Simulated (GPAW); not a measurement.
# RbCo2Se2 (I4/mmm): the Se K absorption edge, part 2 of 3

What does one-electron theory with a core hole give for the Se K edge of RbCo2Se2 (I4/mmm)?

GPAW 26.7.0; X-ray absorption from dipole matrix elements to empty bands, plane-wave PAW LDA.

So far. Step 2 (The field without a hole): The mesh shows no gap, so the system is treated as a metal and the core electron is put at the Fermi level (neutral cell).

### 4. Spectrum with XCH, Se atom 2

The holes are 5.5 Å apart. In GPAW the data set carries the hole's charge, so charge=0 means a charged cell and charge=-1 a neutral one. The excited electron is kept in the cell, where it fills the lowest empty states and screens the hole. After the field has converged, empty bands are computed with the density fixed and the dipole matrix elements are summed.

The absorber has 4 Co at 2.36 Å (4-fold, site symmetry 4mm).

Contents of xas.py:

```python
import numpy as np
from ase import Atoms
from ase.parallel import parprint, paropen
from gpaw import GPAW, PW, FermiDirac, Mixer, MixerDif, setup_paths
from gpaw.test import gen
setup_paths.insert(0, '.')
gen('Se', name='fch1s', xcname='LDA', corehole=(1, 0, 1), write_xml=True)
from gpaw.mpi import world
world.barrier()

atoms = Atoms('Rb2Se4Co4',
    cell=[[3.91743, -3.91743, 0],
     [3.91743, 3.91743, 0],
     [-1.958715, 1.958715, 6.976112]],
    scaled_positions=[[0, 0, 0],
     [0.5, 0.5, 0],
     [0.655915, 0, 0.31183],
     [0.155915, 0.5, 0.31183],
     [0.344085, 0, 0.68817],
     [0.844085, 0.5, 0.68817],
     [0.5, 0.25, 0.5],
     [0, 0.75, 0.5],
     [0, 0.25, 0.5],
     [0.5, 0.75, 0.5]],
    magmoms=[0.0, 0.0, 0.0, 0.0, 0.0, 0.0, 3.0, 3.0, -3.0, -3.0],
    pbc=True)
atoms.calc = calc = GPAW(legacy_gpaw=True, mode=PW(430, force_complex_dtype=True), xc='LDA', setups={2: 'fch1s'},
    kpts={'size': (3, 3, 3), 'gamma': True}, occupations=FermiDirac(0.1),
    charge=-1, mixer=MixerDif(0.05, 8, 50), maxiter=150,
    convergence={'density': 0.0001, 'eigenstates': 1e-6}, txt='scf.txt')
energy = atoms.get_potential_energy() + calc.get_reference_energy()
ef = calc.get_fermi_level()
out = dict(energy=energy, fermi=ef, forces=atoms.get_forces().tolist(), magmoms=atoms.get_magnetic_moments().tolist())
parprint(f'all-electron energy {energy:.4f} eV, Fermi level {ef:.4f} eV')
ev = np.array([[calc.get_eigenvalues(k, s) for k in range(len(calc.get_ibz_k_points()))] for s in range(calc.get_number_of_spins())])
out['homo'], out['lumo'], out['counts'] = ev[ev < ef].max(), ev[ev > ef].min(), sorted(set((ev < ef).sum((0, 2)).tolist()))
out['filled'] = (ev[:, 0] < ef).sum(1).tolist()

from ase.units import Ha
from gpaw.xas import dipole_matrix_elements
nb = int(calc.get_number_of_electrons() / 2) + 150
top, nb = nb, nb + 8 + nb // 12
nscf = calc.fixed_density(kpts={'size': (4, 3, 4), 'gamma': True}, nbands=nb,
    convergence={'bands': top, 'eigenstates': 5e-3}, maxiter=60, txt='nscf.txt')
cell = atoms.cell.array
ops = [cell.T @ U.T @ np.linalg.inv(cell.T) for U in nscf.wfs.kd.symmetry.op_scc]
E = np.arange(-6, 34, 0.1)
fwhm = np.interp(E, [4, 25], [2.33, 3.5])
Y, X, zero, highest = 0, 0, 1e9, 1e9
for spin in range(nscf.get_number_of_spins()):
    wfs = nscf.wfs
    mine = wfs.bd.get_slice()  # this rank's bands
    A = dipole_matrix_elements(wfs.setups[2])
    eps = np.zeros((wfs.kd.nibzkpts, nb))
    d = np.zeros((3, A.shape[1], wfs.kd.nibzkpts, nb), complex)
    for kpt in wfs.kpt_u:
        if kpt.s == spin and 2 in kpt.P_ani:
            eps[kpt.k, mine] = kpt.eps_n * Ha
            d[:, :, kpt.k, mine] = (kpt.weight * wfs.nspins / 2) ** 0.5 * np.inner(A, kpt.P_ani[2])
    world.sum(eps)
    world.sum(d)
    T = np.einsum('amkn,bmkn->abkn', d, d.conj()).real
    T = sum(np.einsum('ai,ijkn,bj->abkn', R, T, R) for R in ops) / len(ops)
    empty = eps > ef
    zero, highest = min(zero, eps[empty].min()), min(highest, eps[:, top - 1].min())
    lines = [(eps, T, empty)] if spin == 0 else lines + [(eps, T, empty)]
for eps, T, empty in lines:
    f = np.einsum('aakn->akn', T).reshape(3, -1)
    x = eps.ravel() - zero
    w = np.interp(x, E, fwhm) / 2.35482
    g = np.exp(-0.5 * ((E[:, None] - x) / w) ** 2) / (w * (2 * np.pi) ** 0.5)
    Y = Y + (f * empty.ravel()) @ g.T
    X = X + (f * ~empty.ravel()) @ g.T
out.update(E=E.round(2).tolist(), xas=Y.tolist(), xes=X.tolist(), zero=zero, valid=highest - zero, nk=len(eps), nb=nb)
for i in range(0, len(E), 10):
    parprint(f'{E[i]:7.2f}', *(f'{v:10.3e}' for v in Y[:, i]))
import json
with paropen('out.json', 'w') as f:
    json.dump(out, f)
```

On the command line:

```bash
$ OMP_NUM_THREADS=1 mpirun -n 4 gpaw python xas.py
```

Numbers of over 12 decimals in the logs are rounded to 6 here.

The log of the run:

```text
Input parameters:
  charge: -1
  convergence: {density: 0.0001,
                eigenstates: 1e-06}
  kpts: {gamma: True,
         size: (3, 3, 3)}
  maxiter: 150
  mixer: {backend: pulay,
          beta: 0.05,
          method: difference,
          nmaxold: 8,
          weight: 50}
  mode: {ecut: 430.0,
         force_complex_dtype: True,
         name: pw}
  occupations: {fixmagmom: False,
                name: fermi-dirac,
                width: 0.1}
  setups: {2: fch1s}

Initialize ...

[... PAW data sets ...]

Reference energy: -564754.092248  # eV

Spin-polarized calculation.
Initial magnetic moment: 0.000000

[... convergence settings ...]
Symmetries present (total): 2
  [... symmetry matrices ...]

27 k-points: 3 x 3 x 3 Monkhorst-Pack grid
10 k-points in the irreducible part of the Brillouin zone
       k-points in crystal coordinates                weights
   0:     0.00000000    0.00000000    0.00000000          1/27
   1:     0.00000000    0.00000000    0.33333333          2/27
   2:     0.00000000    0.33333333    0.00000000          2/27
   3:     0.00000000    0.33333333    0.33333333          4/27
   4:     0.33333333   -0.33333333    0.00000000          4/27
   5:     0.33333333   -0.33333333    0.33333333          2/27
   6:     0.33333333    0.00000000    0.00000000          4/27
   7:     0.33333333    0.00000000    0.33333333          2/27
   8:     0.33333333    0.33333333    0.00000000          4/27
   9:     0.33333333    0.33333333    0.33333333          2/27

Wave functions: Plane wave expansion
  Cutoff energy: 430.000 eV
  Number of coefficients (min, max): 4323, 4365
  Pulay-stress correction: 0.000000 eV/Ang^3 (de/decut=0.000000)
  Using FFTW library
  Wavefunction extrapolation:
    Improved wavefunction reuse through dual PAW basis

Occupation numbers: Fermi-Dirac:
  width: 0.1000  # eV

Eigensolver
   Davidson(niter=2)

Densities:
  Coarse grid: 36*27*36 grid
  Fine grid: 72*54*72 grid
  Total Charge: 0.000000

Density mixing:
  Method: difference
  Backend: pulay
  Linear mixing parameter: 0.05
  old densities: 8
  Width of damping distribution: 1.1
  Damping of long wavelength oscillations: 50

[... Hamiltonian set-up ...]
Number of atoms: 10
Number of atomic orbitals: 62
Number of bands in calculation: 52
Number of valence electrons: 79
Bands to converge: occupied

... initialized

Initializing position-dependent things.

Density initialized from atomic densities
Creating initial wave functions:
  52 bands from LCAO basis set

               Co
        Se        Se
         Co        Co
             Coe

            Se
        Rb        Rb

Atomic positions and initial magnetic moments

Positions:
   0 Rb     0.000000    0.000000    0.000000    ( 0.0000,  0.0000,  0.0000)
   1 Rb     3.917430    0.000000    0.000000    ( 0.0000,  0.0000,  0.0000)
   2 Se     1.958715   -1.958715    2.175361    ( 0.0000,  0.0000,  0.0000)
   3 Se     1.958715    1.958715    2.175361    ( 0.0000,  0.0000,  0.0000)
   4 Se    -0.000000    0.000000    4.800751    ( 0.0000,  0.0000,  0.0000)
   5 Se     3.917430    0.000000    4.800751    ( 0.0000,  0.0000,  0.0000)
   6 Co     1.958715    0.000000    3.488056    ( 0.0000,  0.0000,  3.0000)
   7 Co     1.958715    3.917430    3.488056    ( 0.0000,  0.0000,  3.0000)
   8 Co     0.000000    1.958715    3.488056    ( 0.0000,  0.0000, -3.0000)
   9 Co     3.917430    1.958715    3.488056    ( 0.0000,  0.0000, -3.0000)

Unit cell:
           periodic     x           y           z      points  spacing
  1. axis:    yes    3.917430   -3.917430    0.000000    36     0.1430
  2. axis:    yes    3.917430    3.917430    0.000000    27     0.2052
  3. axis:    yes   -1.958715    1.958715    6.976112    36     0.1938

  Lengths:   5.540083   5.540083   7.505949
  Angles:   90.000000 111.656801  90.000000

Effective grid spacing dv^(1/3) = 0.1829

[...]
Energy contributions relative to reference atoms: (reference = -564754.092248)

Kinetic:        +94.327991
Potential:      -82.630094
External:        +0.000000
XC:            -116.679937
Entropy (-ST):   -0.491980
Local:           +0.560187
SIC:             +0.000000
--------------------------
Free energy:   -104.913834
Extrapolated:  -104.667844

Spin contamination: 1.207603 electrons
Showing only first 2 kpts
                      Up                     Down
 Kpt  Band  Eigenvalues  Occupancy  Eigenvalues  Occupancy
  0    37      6.16823    0.99808      6.17091    0.99803
  0    38      6.69197    0.73413      6.70317    0.71171
  0    39      6.76754    0.56464      6.77440    0.54770
  0    40      6.78744    0.51525      6.79410    0.49860

  1    37      6.18871    0.99764      6.19129    0.99758
  1    38      6.19955    0.99737      6.19609    0.99746
  1    39      6.69323    0.73167      6.70442    0.70913
  1    40      6.77166    0.55449      6.77847    0.53759

Fermi level: 6.79354

No gap
No difference between direct/indirect transitions

Forces in eV/Ang:
  0 Rb    0.00000    0.00000   -0.07468
  1 Rb    0.00000    0.00000   -0.11188
  2 Se    0.00000    0.00000   -0.45640
  3 Se    0.00000    0.00000    0.78647
  4 Se    0.00000    0.00000   -0.64158
  5 Se    0.00000    0.00000   -0.69917
  6 Co    0.00384    0.37988    0.29748
  7 Co   -0.00384   -0.37988    0.29748
  8 Co    0.38059    0.00389    0.29821
  9 Co   -0.38059   -0.00389    0.29821
Scalar-relativistic atomic LDA calculation for Se (Selenium, Z=34)
Core hole in 1s state (1s occupation: 1.0)
600 radial gridpoints.
|------------------------------------------------|
|------------------------------------------------|
[... the atom generator's iteration count ...]

Energy contributions:
-------------------------
Kinetic:    +1992.176532
XC:           -74.936171
Potential:  -3877.301897
-------------------------
Total:      -1960.061536

state      eigenvalue         ekin         rmax
-----------------------------------------------
1s^1.0 :  -473.814066   594.491378        0.029
2s^2.0 :   -62.777713   119.273514        0.162
2p^6.0 :   -56.419235   117.661311        0.128
3s^2.0 :    -8.945456    28.579454        0.490
3p^6.0 :    -6.765340    26.386029        0.482
3d^10.0:    -2.900021    21.587394        0.429
4s^2.0 :    -1.105925     4.504829        1.414
4p^4.0 :    -0.649487     3.202895        1.619
-----------------------------------------------
(units: Bohr and Hartree)

Generating PAW setup
Kinetic energy of the core from tauc = 1992.701230
Cutoffs:
rc(s)=1.600
rc(p)=1.900
rc(d)=1.600
rc(vbar)=1.440
rc(comp)=1.600
rc(nct)=1.900

Kinetic energy of the core states: 1970.355293
Charge: 1.0
Core electrons: 27.0
Valence electrons: 6.0
Pseudo-core charge: 0.688517
Shape function alpha=3.906
Pseudo-electron charge 7.123653
state    eigenvalue         norm
--------------------------------
4s(2) :    -1.105925     1.147115
*s    :    -0.105925
4p(4) :    -0.649487     1.035227
*p    :     0.350513
*d    :     0.000000
--------------------------------

Diagonalizing with gridspacing h=0.050

state   all-electron     PAW
-------------------------------
4s:      -1.105925    -1.106630
4p:      -0.649487    -0.650084
*d:                   -0.134651
*f:                   -0.017877
-------------------------------
<dir> UserWarning: Initial realspace grid (27,27,36) inconsistent with symmetries.
  warnings.warn(
<dir> UserWarning: Using symmetrized grid: (36,27,36).

  warnings.warn('Using symmetrized grid: ({},{},{}).\n'.format(*N_c))
<dir> UserWarning: Initial realspace grid (27,27,36) inconsistent with symmetries.
  warnings.warn(
<dir> UserWarning: Using symmetrized grid: (36,27,36).

  warnings.warn('Using symmetrized grid: ({},{},{}).\n'.format(*N_c))
<dir> UserWarning: Initial realspace grid (27,27,36) inconsistent with symmetries.
  warnings.warn(
<dir> UserWarning: Using symmetrized grid: (36,27,36).

  warnings.warn('Using symmetrized grid: ({},{},{}).\n'.format(*N_c))
<dir> UserWarning: Initial realspace grid (27,27,36) inconsistent with symmetries.
  warnings.warn(
<dir> UserWarning: Using symmetrized grid: (36,27,36).

  warnings.warn('Using symmetrized grid: ({},{},{}).\n'.format(*N_c))
all-electron energy -564858.7601 eV, Fermi level 6.7935 eV
  -6.00  5.247e-16  5.204e-16  3.993e-16
  -5.00  1.592e-13  1.581e-13  1.229e-13
  -4.00  1.769e-11  1.758e-11  1.377e-11
  -3.00  7.249e-10  7.211e-10  5.631e-10
  -2.00  1.109e-08  1.104e-08  8.443e-09
  -1.00  6.448e-08  6.427e-08  4.678e-08
  -0.00  1.470e-07  1.467e-07  9.848e-08
[...]
31.00  1.578e-07  1.578e-07  1.582e-07
  32.00  1.618e-07  1.618e-07  1.732e-07
  33.00  1.728e-07  1.728e-07  1.921e-07
[key lines of the parts left out:]
Converged after 39 iterations.
Dipole moment: (0.136822, -0.136822, -0.155217) |e|*Ang
```

Run time: 4 min. Hardware: 4 MPI ranks of Intel Xeon Platinum 8488C (Sapphire Rapids), shared host; peak memory 0.61 GiB.

The Se K spectrum, Se atom 2, excited-electron core hole (neutral cell) (energy from the lowest empty level; intensity scaled to a mean of 1 over the first 20 eV; polarised curves are means over the symmetry-equivalent atoms):

```csv
E (eV),isotropic,ε ⊥ c,ε ∥ c
-2.0,0.05,0.06,0.05
-1.0,0.31,0.34,0.25
0.0,0.70,0.78,0.53
1.0,0.69,0.78,0.51
2.0,0.55,0.55,0.53
3.0,0.73,0.67,0.85
4.0,1.11,1.07,1.19
5.0,1.54,1.56,1.51
6.0,1.79,1.83,1.69
7.0,1.73,1.79,1.60
8.0,1.43,1.47,1.34
9.0,1.06,1.04,1.10
10.0,0.84,0.78,0.96
11.0,0.72,0.69,0.78
12.0,0.63,0.66,0.58
13.0,0.62,0.67,0.53
14.0,0.71,0.75,0.63
15.0,0.83,0.85,0.78
16.0,0.93,0.95,0.90
17.0,1.03,1.04,1.02
18.0,1.09,1.06,1.14
19.0,1.08,1.03,1.17
20.0,1.00,0.97,1.05
21.0,0.90,0.91,0.88
22.0,0.83,0.85,0.79
23.0,0.81,0.82,0.79
24.0,0.81,0.81,0.82
25.0,0.83,0.82,0.85
26.0,0.87,0.86,0.88
27.0,0.89,0.89,0.89
28.0,0.89,0.89,0.88
29.0,0.87,0.87,0.86
30.0,0.84,0.85,0.83
31.0,0.84,0.84,0.84
32.0,0.88,0.86,0.92
```

Main maxima below 30 eV (height): 0.4 eV (0.75), 6.2 eV (1.80), 18.4 eV (1.10) and 27.4 eV (0.89). A K edge sees empty p states; the first features are Se p mixed into the empty d states of the Co neighbours, and the broad ones above probably into the cations' higher empty bands.

The energy difference (zero at 12637 eV) isn't read as a photon energy: for so heavy an absorber the terms left out (the hole's spin, the functional's error) amount to tens of eV or more.

### 5. Reference energy of the cell

The cell and mesh change for the next run, so it gets a reference energy of its own.

Contents of scf.py:

```python
import numpy as np
from ase import Atoms
from ase.parallel import parprint, paropen
from gpaw import GPAW, PW, FermiDirac, Mixer, MixerDif, setup_paths
from gpaw.test import gen
setup_paths.insert(0, '.')
gen('Se', name='nch1s', xcname='LDA', corehole=(1, 0, 0), write_xml=True)
from gpaw.mpi import world
world.barrier()

atoms = Atoms('RbSe2Co2',
    cell=[[0, -3.91743, 0],
     [-3.91743, 0, 0],
     [1.958715, -1.958715, -6.976112]],
    scaled_positions=[[0, 0, 0],
     [0.655915, 0.344085, 0.68817],
     [0.344085, 0.655915, 0.31183],
     [0.25, 0.25, 0.5],
     [0.75, 0.75, 0.5]],
    magmoms=[0.0, 0.0, 0.0, 3.0, -3.0],
    pbc=True)
atoms.calc = calc = GPAW(legacy_gpaw=True, mode=PW(430, force_complex_dtype=True), xc='LDA', setups={1: 'nch1s'},
    kpts={'size': (4, 4, 4), 'gamma': True}, occupations=FermiDirac(0.1),
    charge=0, mixer=MixerDif(0.05, 8, 50), maxiter=150,
    convergence={'density': 0.0001, 'eigenstates': 1e-6}, txt='scf.txt')
energy = atoms.get_potential_energy() + calc.get_reference_energy()
ef = calc.get_fermi_level()
out = dict(energy=energy, fermi=ef, forces=atoms.get_forces().tolist(), magmoms=atoms.get_magnetic_moments().tolist())
parprint(f'all-electron energy {energy:.4f} eV, Fermi level {ef:.4f} eV')
ev = np.array([[calc.get_eigenvalues(k, s) for k in range(len(calc.get_ibz_k_points()))] for s in range(calc.get_number_of_spins())])
out['homo'], out['lumo'], out['counts'] = ev[ev < ef].max(), ev[ev > ef].min(), sorted(set((ev < ef).sum((0, 2)).tolist()))
out['filled'] = (ev[:, 0] < ef).sum(1).tolist()
import json
with paropen('out.json', 'w') as f:
    json.dump(out, f)
```

On the command line:

```bash
$ OMP_NUM_THREADS=1 mpirun -n 4 gpaw python scf.py
```

The log of the run:

```text
Input parameters:
  convergence: {density: 0.0001,
                eigenstates: 1e-06}
  kpts: {gamma: True,
         size: (4, 4, 4)}
  maxiter: 150
  mixer: {backend: pulay,
          beta: 0.05,
          method: difference,
          nmaxold: 8,
          weight: 50}
  mode: {ecut: 430.0,
         force_complex_dtype: True,
         name: pw}
  occupations: {fixmagmom: False,
                name: fermi-dirac,
[...]
warnings.warn('Using symmetrized grid: ({},{},{}).\n'.format(*N_c))
<dir> UserWarning: Using symmetrized grid: (36,36,36).

  warnings.warn('Using symmetrized grid: ({},{},{}).\n'.format(*N_c))
<dir> UserWarning: Initial realspace grid (20,20,36) inconsistent with symmetries.
  warnings.warn(
<dir> UserWarning: Using symmetrized grid: (36,36,36).

  warnings.warn('Using symmetrized grid: ({},{},{}).\n'.format(*N_c))
all-electron energy -288747.6861 eV, Fermi level 6.6034 eV
[key lines of the parts left out:]
Converged after 27 iterations.
Dipole moment: (-0.000000, -0.000000, 0.000000) |e|*Ang
Free energy:    -30.174089
Fermi level: 6.60336
```

Wall time 40 s (4 MPI ranks); peak memory 0.42 GiB; 2.6 min of CPU time.

(Continued in part 3 of 3.)

[Banner, clock and machine lines of the logs are left out without a mark of their own.]

[Logs are printed without paths, hosts, clocks, repeated set-up lines and the standing remarks that a program may print on its own settings, such as how far it seeks lower states.]

[Hosts, paths, dates, database ids (printed as entryN), source tags and the programs' standing remarks are cut or masked in the printed files.]

[Lists of maxima count a maximum above −3 eV only where it reaches 4 % of the highest in the window and stands out from its surroundings by 2 % of it (1.5 % where it reaches 55 %); shoulders and weaker maxima are passed over, and of the rest the first, up to two pre-edge ones and the few strongest are named.]
